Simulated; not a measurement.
# Effective band structure of Ba2LaIrO6, part 2 of 3

Aim: the bands of Ba2LaIrO6 unfolded onto the small cell's zone, to see what the superstructure does to them.

DFT, LDA+U, plane-wave PAW, default files, scalar-relativistic (the session's first sound run).

So far: Starting point; Effective bands.

## Step 2: Effective bands (continued)

Electronic bands along the path, in eV, zero at the Fermi level; # counts the bands kept:

| point | up #20 | up #23 | up #24 | up #25 | down #22 | down #25 | down #26 | down #27 |
| --- | --- | --- | --- | --- | --- | --- | --- | --- |
| Γ | -1.54 | -0.85 | -0.85 | -0.85 | -1.32 | -0.37 | -0.37 | -0.37 |
| halfway | -1.83 | -1.08 | -0.32 | -0.32 | -1.64 | -0.57 | 0.20 | 0.20 |
| X | -1.93 | -1.28 | -0.06 | -0.06 | -1.78 | -0.75 | 0.49 | 0.49 |
| halfway | -2.05 | -1.13 | -0.10 | -0.08 | -1.90 | -0.61 | 0.44 | 0.47 |
| U | -2.29 | -0.83 | -0.22 | -0.14 | -2.11 | -0.30 | 0.33 | 0.40 |
| jump to K | -2.29 | -0.83 | -0.22 | -0.14 | -2.11 | -0.30 | 0.33 | 0.40 |
| halfway | -1.85 | -0.65 | -0.50 | -0.41 | -1.64 | -0.14 | 0.02 | 0.11 |
| Γ | -1.54 | -0.85 | -0.85 | -0.85 | -1.32 | -0.37 | -0.37 | -0.37 |
| halfway | -1.75 | -0.69 | -0.55 | -0.55 | -1.53 | -0.17 | -0.04 | -0.04 |
| L | -1.95 | -0.49 | -0.33 | -0.33 | -1.74 | 0.06 | 0.20 | 0.20 |
| halfway | -2.15 | -0.50 | -0.44 | -0.20 | -1.96 | 0.04 | 0.09 | 0.34 |
| W | -2.20 | -0.54 | -0.54 | -0.07 | -2.05 | -0.01 | -0.01 | 0.48 |
| halfway | -2.02 | -1.00 | -0.19 | -0.07 | -1.87 | -0.48 | 0.36 | 0.48 |
| X | -1.93 | -1.28 | -0.06 | -0.06 | -1.78 | -0.75 | 0.49 | 0.49 |

Of the projections kept (Ir s, Ir d, La s, La d, La f, Ba s, Ba p, O s, O p, not projected), the largest for each band there; the rest of the weight can lie on other orbitals:

| point | up #20 | up #23 | up #24 | up #25 | down #22 | down #25 | down #26 | down #27 |
| --- | --- | --- | --- | --- | --- | --- | --- | --- |
| Γ | O p 0.99 | Ir d 0.46 | Ir d 0.46 | Ir d 0.46 | O p 0.99 | Ir d 0.51 | Ir d 0.51 | Ir d 0.51 |
| X | O p 0.92 | Ir d 0.57 | O p 0.52 | O p 0.52 | O p 0.92 | Ir d 0.61 | Ir d 0.51 | Ir d 0.51 |
| U | O p 0.91 | Ir d 0.50 | O p 0.48 | O p 0.51 | O p 0.91 | Ir d 0.55 | Ir d 0.52 | Ir d 0.50 |
| K | O p 0.91 | Ir d 0.50 | O p 0.48 | O p 0.51 | O p 0.91 | Ir d 0.55 | Ir d 0.52 | Ir d 0.50 |
| Γ | O p 0.99 | Ir d 0.46 | Ir d 0.46 | Ir d 0.46 | O p 0.99 | Ir d 0.51 | Ir d 0.51 | Ir d 0.51 |
| L | O p 0.94 | Ir d 0.50 | O p 0.48 | O p 0.48 | O p 0.94 | Ir d 0.55 | Ir d 0.50 | Ir d 0.50 |

Peaks of A(k,E) at the labelled points: for each region the eleven nearest the zero at most, each over 6 % of that point's highest, and the highest may be left out; weight and spread sum the levels within three half widths or 0.3 eV, so near peaks share levels. Peaks of the spectral function, the first 40 of 44 rows:

| point | weight on | E (eV) | A (1/eV) | weight near the peak | rms spread of levels (eV) |
| --- | --- | --- | --- | --- | --- |
| Γ | total | -5.6 | 1.699 | 1.426 | 0.187 |
| Γ | total | -5.32 | 2.093 | 2.056 | 0.303 |
| Γ | total | -4.92 | 1.758 | 1.349 | 0.194 |
| Γ | total | -2.94 | 8.475 | 4.394 | 0.077 |
| Γ | total | -2.44 | 9.759 | 7.732 | 0.246 |
| Γ | total | -2.3 | 10.08 | 7.969 | 0.203 |
| Γ | total | -1.94 | 9.892 | 7.9 | 0.206 |
| Γ | total | -0.84 | 3.554 | 1.323 | 0 |
| Γ | total | -0.38 | 3.635 | 1.478 | 0 |
| Γ | total | 2.78 | 5.457 | 4.714 | 0.258 |
| Γ | total | 3.44 | 7.291 | 4.947 | 0.131 |
| X | total | -5.4 | 2.563 | 1.886 | 0.227 |
| X | total | -5 | 2.318 | 1.733 | 0.204 |
| X | total | -3.42 | 7.005 | 5.022 | 0.194 |
| X | total | -2.76 | 7.11 | 6.221 | 0.212 |
| X | total | -2.58 | 7.478 | 6.221 | 0.212 |
| X | total | -1.94 | 5.424 | 4.058 | 0.224 |
| X | total | -1.32 | 1.909 | 0.641 | 0.101 |
| X | total | -0.76 | 1.55 | 0.518 | 0 |
| X | total | -0.06 | 2.603 | 1.065 | 0 |
| X | total | 0.48 | 2.509 | 1.057 | 0 |
| X | total | 3.14 | 2.266 | 1.893 | 0.178 |
| M | total | -5.42 | 3.813 | 3.782 | 0.315 |
| M | total | -5 | 3.084 | 2.267 | 0.204 |
| M | total | -3.4 | 3.452 | 1.978 | 0.127 |
| M | total | -2.56 | 5.854 | 3.779 | 0.158 |
| M | total | -1.92 | 6.026 | 4.942 | 0.247 |
| M | total | -1.38 | 4.212 | 3.441 | 0.192 |
| M | total | -0.76 | 1.599 | 0.482 | 0 |
| M | total | -0.06 | 2.331 | 0.935 | 0 |
| M | total | 0.48 | 2.259 | 0.943 | 0 |
| M | total | 3.06 | 2.431 | 2.107 | 0.179 |
| M | total | 3.14 | 2.443 | 2.107 | 0.179 |
| R | total | -6.48 | 4.174 | 2.817 | 0.116 |
| R | total | -6.3 | 4.299 | 2.817 | 0.116 |
| R | total | -5.3 | 6.098 | 5.944 | 0.288 |
| R | total | -4.92 | 5.888 | 4.651 | 0.194 |
| R | total | -2.94 | 3.027 | 1.606 | 0.077 |
| R | total | -1.52 | 8.462 | 6.047 | 0.154 |
| R | total | -1.34 | 8.398 | 5.501 | 0.112 |

The DOS has structure finer than the step of the table below, so its rows give means over 2 eV, whole bins alone (the curve runs from -28.4 to 5.33 eV). Peaks (eV: height): total -26.9: 40, -14.1: 17.9, -12.0: 39.7, -5.4: 18.9; O 2p -5.4: 9.00, -5.0: 8.67, -3.0: 8.71, -2.3: 14.4; Ba 5p -12.0: 37.8; Ir 5d -5.4: 8.46, -5.0: 6.58, -0.4: 3.62, 0.1: 2.64; La 5d -17.2: 0.938, -3.0: 1.14, 4.5: 5.91.

* holds the states left over by the projection beside any projected weight of its own, shared among the starred shells. The DOS by E, zero at the Fermi level; means over each step; 7 of 16 lines; values in states/eV/cell:

| E (eV) | total | O 2p | Ba 5p | Ir 5d | La 5d | O 2s | Ba 5d* |
| --- | --- | --- | --- | --- | --- | --- | --- |
| -26 | 2.00 | 0.00949 | 1.4e-4 | 0.00104 | 0.0296 | 0.00122 | 0 |
| -24 | 0 | 0 | 0 | 0 | 0 | 0 | 0 |
| -22 | 0 | 0 | 0 | 0 | 0 | 0 | 0 |
| -20 | 0 | 0 | 0 | 0 | 0 | 0 | 0 |
| -18 | 5.65 | 0.0351 | 0.0490 | 0.181 | 0.185 | 4.22 | 0 |
| -16 | 0.351 | 0.00174 | 0.00326 | 0.00443 | 0.0211 | 0.293 | 0 |
| -14 | 3.00 | 0.233 | 0.0217 | 0.0546 | 0.00126 | 0.551 | 0 |
| -12 | 6.00 | 0.104 | 5.70 | 0.0147 | 0.0523 | 0.0773 | 8.6e-4 |
| -10 | 0 | 0 | 0 | 0 | 0 | 0 | 0 |
| -8 | 0 | 0 | 0 | 0 | 0 | 0 | 0 |
| -6 | 5.22 | 2.73 | 0 | 1.85 | 0.174 | 0.124 | 0.0177 |
| -4 | 4.46 | 3.52 | 0 | 0.306 | 0.221 | 0.0543 | 0.0648 |
| -2 | 8.38 | 7.55 | 0 | 0.0698 | 0.273 | 0.0210 | 0.126 |
| 0 | 2.94 | 1.22 | 0 | 1.45 | 0.103 | 0.00102 | 0.0623 |
| 2 | 0.133 | 0.0284 | 0 | 0.0538 | 0.0197 | 0.0147 | 0.00951 |
| 4 | 7.52 | 1.18 | 0 | 0.881 | 1.77 | 0.239 | 1.89 |

Sums over each group's atoms; a table of it gives point samples, which can step over narrow peaks. DOS of the group against E, zero at the Fermi level; 7 of 13 lines; values in states/eV:

| E (eV) | O5: O 2p | Ba3: Ba 5p | Ir1: Ir 5d | La2: La 5d | O5: O 2s | La2: La 6p | Ba3: Ba 6s |
| --- | --- | --- | --- | --- | --- | --- | --- |
| -20 | 0 | 0 | 0 | 0 | 0 | 0 | 0 |
| -18 | 0.0641 | 0.113 | 0.400 | 0.0218 | 6.76 | 0 | 0.155 |
| -16 | 0 | 0 | 0 | 0 | 0 | 0 | 0 |
| -14 | 0.838 | 0.0573 | 0.183 | 0.00463 | 2.27 | 0 | 0.00159 |
| -12 | 0.471 | 37.6 | 0.0636 | 0.211 | 0.416 | 0.177 | 0.0393 |
| -10 | 0 | 0 | 0 | 0 | 0 | 0 | 0 |
| -8 | 0 | 0 | 0 | 0 | 0 | 0 | 0 |
| -6 | 2.73 | 0 | 1.51 | 0.304 | 0.175 | 0.0532 | 0.0110 |
| -4 | 4.23 | 0 | 0.0740 | 0.289 | 0.0526 | 0.0613 | 0.0762 |
| -2 | 10.2 | 0 | 0.0534 | 0.158 | 0.0223 | 0.178 | 0.0776 |
| 0 | 1.88 | 0 | 2.30 | 0.130 | 0.00198 | 0.00513 | 0.0634 |
| 2 | 0 | 0 | 0 | 0 | 0 | 0 | 0 |
| 4 | 1.12 | 0 | 0.984 | 1.21 | 0.226 | 0.0248 | 0.239 |

This run's widths, added to any smearing of the DOS itself: Gaussian 0.6 eV, Lorentzian 0.1 eV plus 0.03 an eV of depth. The intensity by binding energy, zero at the Fermi level; values in % of the maximum within 13 eV:

| binding energy (eV) | 21.2 eV | 60 eV | 600 eV | 1486.7 eV | 8047.8 eV |
| --- | --- | --- | --- | --- | --- |
| 0 | 22.3 | 23.2 | 14.8 | 18.2 | 10.9 |
| 2 | 92.8 | 93.7 | 23.3 | 5.94 | 1.74 |
| 4 | 38.0 | 37.2 | 11.9 | 5.55 | 2.64 |
| 6 | 39.1 | 40.6 | 24.1 | 25.4 | 15.3 |
| 8 | 0.999 | 1.19 | 1.46 | 1.33 | 1.07 |
| 10 | 0.333 | 0.779 | 3.14 | 2.93 | 2.79 |
| 12 | - | 11.8 | 99.2 | 99.2 | 99.2 |
| 14 | - | 13.0 | 55.9 | 47.7 | 44.3 |
| 16 | - | 3.38 | 11.8 | 6.70 | 4.10 |
| 18 | - | 22.6 | 78.3 | 41.3 | 22.6 |
| 20 | - | 1.22 | 4.29 | 2.40 | 1.56 |
| 22 | - | 0.383 | 1.50 | 0.971 | 0.924 |
| 24 | - | 0.248 | 1.45 | 1.15 | 1.64 |
| 26 | - | 0.746 | 8.85 | 8.05 | 14.1 |
| 28 | - | 0.485 | 5.69 | 5.17 | 9.06 |

Maxima picked by a test of local sharpness, so broad peaks and shoulders can be missing; peaks within 0.45 eV of a curve's cut are left out. Valence peaks, by row:

| photon energy (eV) | binding energy (eV) | height (% of the maximum within 13 eV) | main shell | its share (%) |
| --- | --- | --- | --- | --- |
| 21.2 | 5.35 | 63.19 | O 2p | 61.02 |
| 21.2 | 2.25 | 100 | O 2p | 93.97 |
| 21.2 | 0.35 | 34.77 | O 2p | 49.28 |
| 60 | 17.5 | 26.01 | O 2s | 87.29 |
| 60 | 14.1 | 13.48 | O 2s | 37.13 |
| 60 | 12 | 11.9 | Ba 5p | 71.83 |
| 60 | 5.35 | 67.54 | O 2p | 59.25 |
| 60 | 2.25 | 100 | O 2p | 97.51 |
| 60 | 0.35 | 35.89 | O 2p | 49.55 |
| 600 | 26.85 | 28.36 | Ba 5s | 97.62 |
| 600 | 17.55 | 87.6 | O 2s | 87.12 |
| 600 | 14.1 | 57.86 | La 5p | 63.72 |
| 600 | 12 | 100 | Ba 5p | 94.38 |
| 600 | 5.35 | 39.22 | Ir 5d | 65.93 |
| 600 | 2.3 | 25.96 | O 2p | 71.29 |
| 600 | 0.35 | 23.15 | Ir 5d | 75.02 |
| 1487 | 26.9 | 26.04 | Ba 5s | 98.27 |
| 1487 | 17.7 | 45 | O 2s | 71.2 |
| 1487 | 14.1 | 49.39 | La 5p | 77.41 |
| 1487 | 12 | 100 | Ba 5p | 96.62 |
| 1487 | 5.35 | 43.67 | Ir 5d | 90.27 |
| 1487 | 2.55 | 7.31 | O 2p | 32.67 |
| 1487 | 0.35 | 28.32 | Ir 5d | 93.51 |
| 8048 | 26.9 | 46.29 | Ba 5s | 99.29 |
| 8048 | 17.8 | 23.63 | O 2s | 45.6 |
| 8048 | 14.1 | 45.94 | La 5p | 87.04 |
| 8048 | 12 | 100 | Ba 5p | 97.95 |
| 8048 | 5.35 | 26.65 | Ir 5d | 91.61 |
| 8048 | 0.35 | 16.97 | Ir 5d | 96.62 |

The intensity has structure finer than the step of the table below, so its rows give means over 1 eV, whole bins alone (the curve runs from -28.4 to 1.43 eV). Peaks (eV: height): Ir L-beta5 -5.3: 100.0; O K -5.4: 41.4, -2.3: 99.9, -0.3: 21.5.

Shapes are the site's partial DOS without matrix elements, which overweights lines from ligand s bands. The intensity by emission energy less the core level's binding energy, zero at the Fermi level; means over each step; values in % of the unpolarised maximum:

| emission energy less the core level's binding energy (eV) | Ir L-beta5 | O K |
| --- | --- | --- |
| -27 | 2.66 | 0.109 |
| -26 | 3.00 | 0.0583 |
| -25 | 3.42 | 0.0365 |
| -24 | 3.95 | 0.0358 |
| -23 | 4.65 | 0.0390 |
| -22 | 5.61 | 0.0446 |
| -21 | 6.94 | 0.0533 |
| -20 | 8.76 | 0.0697 |
| -19 | 11.0 | 0.129 |
| -18 | 13.1 | 0.367 |
| -17 | 14.1 | 0.332 |
| -16 | 14.4 | 0.236 |
| -15 | 14.8 | 0.786 |
| -14 | 15.6 | 2.85 |
| -13 | 17.0 | 0.753 |
| -12 | 19.4 | 1.54 |
| -11 | 23.3 | 0.439 |
| -10 | 29.7 | 0.364 |
| -9 | 39.9 | 0.493 |
| -8 | 55.5 | 0.865 |
| -7 | 76.1 | 3.14 |
| -6 | 94.4 | 23.7 |
| -5 | 98.4 | 30.1 |
| -4 | 87.8 | 32.4 |
| -3 | 75.4 | 60.9 |
| -2 | 69.3 | 83.9 |
| -1 | 67.2 | 16.8 |
| 0 | 61.0 | 11.1 |

Sums over each group's atoms; left-over states aren't shared out by site. Site centres, by row:

| group | element | shell | occupied states | centre of occupied part (eV) | centre up to the window's top (eV) |
| --- | --- | --- | --- | --- | --- |
| Ir1 | Ir | 6s | 0.5784 | -11.92 | -9.791 |
| Ir1 | Ir | 5d | 6.862 | -4.794 | -2.624 |
| La2 | La | 6s | 0.4558 | -13.74 | -3.932 |
| La2 | La | 5p | 5.448 | -14.97 | -14.97 |
| La2 | La | 6p | 0.4886 | -4.712 | -4.09 |
| La2 | La | 5d | 2.093 | -7.222 | 0.3148 |
| La2 | La | 4f | 0.2397 | -4.346 | 1.151 |
| Ba3 | Ba | 5s | 3.805 | -26.88 | -26.88 |
| Ba3 | Ba | 6s | 0.664 | -10.38 | -1.285 |
| Ba3 | Ba | 5p | 11.54 | -12.06 | -12.06 |
| Ba3 | Ba | 6p | 0.3322 | -3.661 | -2.503 |
| O5 | O | 2s | 10.69 | -16.68 | -15.6 |
| O5 | O | 2p | 29.99 | -3.387 | -2.687 |

Shapes are the site's partial DOS without matrix elements, which overweights lines from ligand s bands. Emission peaks, by row:

| line | energy (eV) | height (%) |
| --- | --- | --- |
| Ir L-beta5 | -5.3 | 100 |
| O K | -5.35 | 41.59 |
| O K | -3.55 | 47.48 |
| O K | -2.3 | 100 |
| O K | -0.3 | 21.64 |

The broadened DOS, unweighted empty DOS by E, zero at the Fermi level; read off at these points:

E (eV), broadened DOS, unweighted empty DOS (states/eV/cell) and a bar:
```
    -0.93        0.0 
    -0.72        0.0 
    -0.53        0.1 
    -0.33        0.4 #
    -0.12        1.3 ###
    -0.03        1.8 #####
     0.07        2.3 ######
     0.28        2.7 #######
     0.47        1.9 #####
     0.68        0.8 ##
     0.88        0.2 #
     1.07        0.0 
     1.27        0.0 
     1.48        0.0 
     1.68        0.0 
     1.88        0.0 
     1.98        0.0 
     2.17        0.0 
     2.38        0.1 
     2.58        0.3 #
     2.77        0.9 ##
     2.98        1.8 #####
     3.17        3.0 ########
     3.38        4.0 ##########
     3.58        4.8 #############
     3.77        5.7 ###############
     3.98        7.1 ##################
     4.17        9.2 ########################
     4.38       11.1 #############################
     4.58       11.6 ##############################
     4.78       10.6 ###########################
```

Recipe: projected DOS times atomic cross section and asymmetry factor (linear light, 0° from the polarisation), occupied states only, Fermi edge at 300 K, a Lorentzian width of 0.1 eV growing by 0.03 eV per eV of binding energy, and a resolution of 0.6 eV. Curves are cut 10 eV under the photon energy, above any shell that the free atom's threshold puts out of reach, or at the lower edge of the window: 10.9 eV at 21.2 eV, 28.4 eV at 60 eV, 28.4 eV at 600 eV, 28.4 eV at 1486.7 eV and 28.4 eV at 8047.8 eV. A star in tables and legends marks shells that hold the states left over by the projection (1.0 % of the filled ones), a stand-in for orbitals that the files don't project on. Matrix elements of the solid and inelastic losses aren't modelled, nor non-dipole terms, which matter above 3 keV.

How the area divides among the shells (%):

| shell | 21.2 eV | 60 eV | 600 eV | 1486.7 eV | 8047.8 eV |
| --- | --- | --- | --- | --- | --- |
| Ir 5d | 14.3 | 14.4 | 11.1 | 22.1 | 16.2 |
| La 5p | 0.0 | 1.5 | 11.0 | 15.0 | 18.5 |
| La 5d | 5.1 | 0.6 | 2.3 | 2.1 | 0.6 |
| Ba 5s | 0.0 | 0.7 | 8.3 | 10.1 | 21.4 |
| Ba 5p | 0.0 | 2.4 | 20.8 | 27.9 | 33.4 |
| O 2s | 0.0 | 13.2 | 34.6 | 19.5 | 7.9 |
| O 2p | 79.1 | 66.5 | 9.9 | 1.9 | 0.1 |

Cross sections used, in Mb an electron:

| shell | 21.2 eV | 60 eV | 600 eV | 1486.7 eV | 8047.8 eV |
| --- | --- | --- | --- | --- | --- |
| Ir 5d | 4.0 | 0.98 | 0.0074 | 0.0021 | 3.2e-5 |
| La 5p | - | 0.15 | 0.0067 | 0.0016 | 4.0e-5 |
| La 5d | 3.4 | 0.10 | 0.0041 | 6.5e-4 | 4.3e-6 |
| Ba 5s | - | 0.072 | 0.0064 | 0.0014 | 5.8e-5 |
| Ba 5p | - | 0.13 | 0.0059 | 0.0014 | 3.4e-5 |
| O 2s | - | 0.41 | 0.0091 | 9.4e-4 | 7.3e-6 |
| O 2p | 2.7 | 0.89 | 0.0014 | 6.3e-5 | 9.4e-8 |

States with weight above 0.08 nearest the zero at Γ of the zone, within the window kept, -6.5 to 3.7 eV (levels that the program groups as degenerate share a row):

| E (eV) | weight, total | spin |
| --- | --- | --- |
| -2.48 | 2.77 | up |
| -2.27 | 2.77 | down |
| -1.97 | 2.42 | up |
| -1.82 | 2.45 | down |
| -1.54 | 0.25 | up |
| -1.32 | 0.25 | down |
| -0.85 | 1.32 | up |
| -0.37 | 1.48 | down |
| 2.61 | 1.43 | up |
| 2.81 | 1.67 | down |

States with weight above 0.08 nearest the zero at X of the zone, within the window kept, -6.5 to 3.7 eV (levels that the program groups as degenerate share a row):

| E (eV) | weight, total | spin |
| --- | --- | --- |
| -2.08 | 0.48 | up |
| -1.96 | 0.49 | down |
| -1.93 | 0.97 | up |
| -1.78 | 0.92 | down |
| -1.59 | 0.08 | up |
| -1.36 | 0.08 | down |
| -1.28 | 0.48 | up |
| -0.75 | 0.52 | down |
| -0.06 | 1.06 | up |
| 0.49 | 1.06 | down |

States with weight above 0.08 nearest the zero at M of the zone, within the window kept, -6.5 to 3.7 eV (levels that the program groups as degenerate share a row):

| E (eV) | weight, total | spin |
| --- | --- | --- |
| -2.08 | 0.52 | up |
| -1.96 | 0.51 | down |
| -1.93 | 1.03 | up |
| -1.78 | 1.08 | down |
| -1.59 | 0.92 | up |
| -1.36 | 0.92 | down |
| -1.28 | 0.52 | up |
| -0.75 | 0.48 | down |
| -0.06 | 0.94 | up |
| 0.49 | 0.94 | down |

States with weight above 0.08 nearest the zero at R of the zone, within the window kept, -6.5 to 3.7 eV (levels that the program groups as degenerate share a row):

| E (eV) | weight, total | spin |
| --- | --- | --- |
| -2.48 | 0.23 | up |
| -2.27 | 0.23 | down |
| -1.97 | 0.58 | up |
| -1.82 | 0.55 | down |
| -1.54 | 2.75 | up |
| -1.32 | 2.75 | down |
| -0.85 | 1.68 | up |
| -0.37 | 1.52 | down |
| 2.61 | 0.57 | up |
| 2.81 | 0.33 | down |

At the Fermi level the DOS is 3.24 states/eV a cell, and on the broadened curves Ir 5d holds 51 % of the total there.

Measured cost: 44 s on 4 threads of Arm Neoverse V2, shared host (SCF, states at listed k-points, bands and DOS, LDA+U, spin-polarised, Ba2LaIrO6, 10 atoms, k-mesh 8×8×8, cutoff 420 eV, dense mesh 10×10×10).

[end of part 2 of 3]

[Logs are printed without paths, hosts, clocks, repeated set-up lines and the standing remarks that a program may print on its own settings, such as how far it seeks lower states.]

[Hosts, paths, dates, database ids (printed as entryN), source tags and the programs' standing remarks are cut or masked in the printed files.]

[Maps of the electrostatic potential energy from the program leave out the sawtooth potential of an applied field or a dipole correction, so their vacuum need not be flat; work functions include it.]
